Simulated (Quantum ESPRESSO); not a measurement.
# Calculated records

```
! title: Core-hole calculation of the O K edge in AlBiO3 (R3c)
! method: X-ray absorption near-edge structure, plane-wave PAW PBEsol, one-electron final states by a Lanczos continued fraction (and 2 further levels or steps)
! program: Quantum ESPRESSO 7.5
! settings of one run: absorber element O, edge K, core hole FCH, operator dipole, 6×6×6 k-mesh, broadening Lorentzian half width 0.4 eV, core width tabulated 0.1559 eV, cutoff 50 Ry, hole distance 5.375 Å
! notes: The holes are only 5.4 Å apart, so the shape is probably not converged with cell size; no larger cell was run here. The structure is a published determination, not relaxed.
! absorber and edge: O K, atom 5 of the ground-state input (counted from 1)
! surroundings: 1 Al at 1.85 Å, 1 Al at 2.00 Å and 1 Bi at 2.25 Å (distorted T-shaped, site symmetry 1)
! highest intensity below 16 eV: 9.5 eV above the zero, height 2.34
! photon energy of the zero, with the added terms: 528.1 eV (raw 537.0 eV; PBEsol puts this hole about 2 eV below PBE, itself good to a few eV)
CELL_PARAMETERS angstrom
2.68773 1.55176 4.46445
-2.68773 1.55176 4.46445
0.00000 -3.10352 4.46445
ATOMIC_POSITIONS crystal
Bi 0.50000 0.50000 0.50000
Bi 0.00000 0.00000 0.00000
Al 0.27780 0.27780 0.27780
Al 0.77780 0.77780 0.77780
O 0.06460 0.55180 0.00930
O 0.55180 0.00930 0.06460
O 0.00930 0.06460 0.55180
O 0.50930 0.05180 0.56460
O 0.56460 0.50930 0.05180
O 0.05180 0.56460 0.50930
```

Wall times in the study that this comes from, which may hold more runs than are used here (PBEsol, AlBiO3, 10 atoms), on shared hosts:

| program | run | k-mesh | cutoff | core hole | hardware | runs | wall time |
| --- | --- | --- | --- | --- | --- | --- | --- |
| Quantum ESPRESSO's pw.x | SCF | 6×6×6 | 50 Ry | – | 4 MPI ranks of Intel Xeon 6975P-C (Granite Rapids) | 1 | 1.9 min |
| Quantum ESPRESSO's xspectra.x | absorption spectrum | 5×5×5 | 50 Ry | – | 4 MPI ranks of Intel Xeon 6975P-C (Granite Rapids) | 1 | 1.9 min |
| Quantum ESPRESSO's xspectra.x | a stored spectrum broadened anew | 5×5×5 | 50 Ry | – | 1 thread of Intel Xeon 6975P-C (Granite Rapids) | 1 | 5.5 s |
| Quantum ESPRESSO's pw.x | SCF | 5×5×5 | 50 Ry | – | 4 MPI ranks of Intel Xeon 6975P-C (Granite Rapids) | 1 | 28 s |
| Quantum ESPRESSO's ld1.x | pseudopotential | – | – | FCH | 1 thread of Intel Xeon 6975P-C (Granite Rapids) | 1 | 0.78 s |
| Quantum ESPRESSO's pw.x | SCF | 5×5×5 | 50 Ry | FCH | 4 MPI ranks of Intel Xeon 6975P-C (Granite Rapids) | 1 | 64 s |
| Quantum ESPRESSO's xspectra.x | absorption spectrum | 6×6×6 | 50 Ry | FCH | 4 MPI ranks of Intel Xeon 6975P-C (Granite Rapids) | 1 | 2.8 min |
| Quantum ESPRESSO's xspectra.x | a stored spectrum broadened anew | 6×6×6 | 50 Ry | FCH | 1 thread of Intel Xeon 6975P-C (Granite Rapids) | 2 | 7.6 to 7.8 s each |
| Quantum ESPRESSO's xspectra.x | absorption spectrum (altered settings) | 1×1×1 | 50 Ry | FCH | 4 MPI ranks of Intel Xeon 6975P-C (Granite Rapids) | 1 | 8.6 s |
| Quantum ESPRESSO's pw.x | SCF | 5×5×5 | 50 Ry | XCH | 4 MPI ranks of Intel Xeon 6975P-C (Granite Rapids) | 1 | 63 s |
| Quantum ESPRESSO's xspectra.x | absorption spectrum | 6×6×6 | 50 Ry | XCH | 4 MPI ranks of Intel Xeon 6975P-C (Granite Rapids) | 1 | 2.9 min |
| Quantum ESPRESSO's pw.x | SCF (altered settings) | 1×1×1 | 50 Ry | – | 4 MPI ranks of Intel Xeon 6975P-C (Granite Rapids) | 1 | 12 s |
| Quantum ESPRESSO's pw.x | SCF (altered settings) | 1×1×1 | 50 Ry | FCH | 4 MPI ranks of Intel Xeon 6975P-C (Granite Rapids) | 1 | 11 s |
| Quantum ESPRESSO's xspectra.x | absorption spectrum (altered settings) | 4×4×4 | 50 Ry | FCH | 4 MPI ranks of Intel Xeon 6975P-C (Granite Rapids) | 1 | 55 s |

Each time is that of one step. Some steps read the files of earlier runs, which need not all be listed here.

[Logs are printed without paths, hosts, clocks, repeated set-up lines and the standing remarks that a program may print on its own settings, such as how far it seeks lower states.]

[Hosts, paths, dates, database ids (printed as entryN), source tags and the programs' standing remarks are cut or masked in the printed files.]

[Lists of maxima count a maximum above −3 eV only where it reaches 4 % of the highest in the window and stands out from its surroundings by 2 % of it (1.5 % where it reaches 55 %); shoulders and weaker maxima are passed over, and of the rest the first, up to two pre-edge ones and the few strongest are named.]
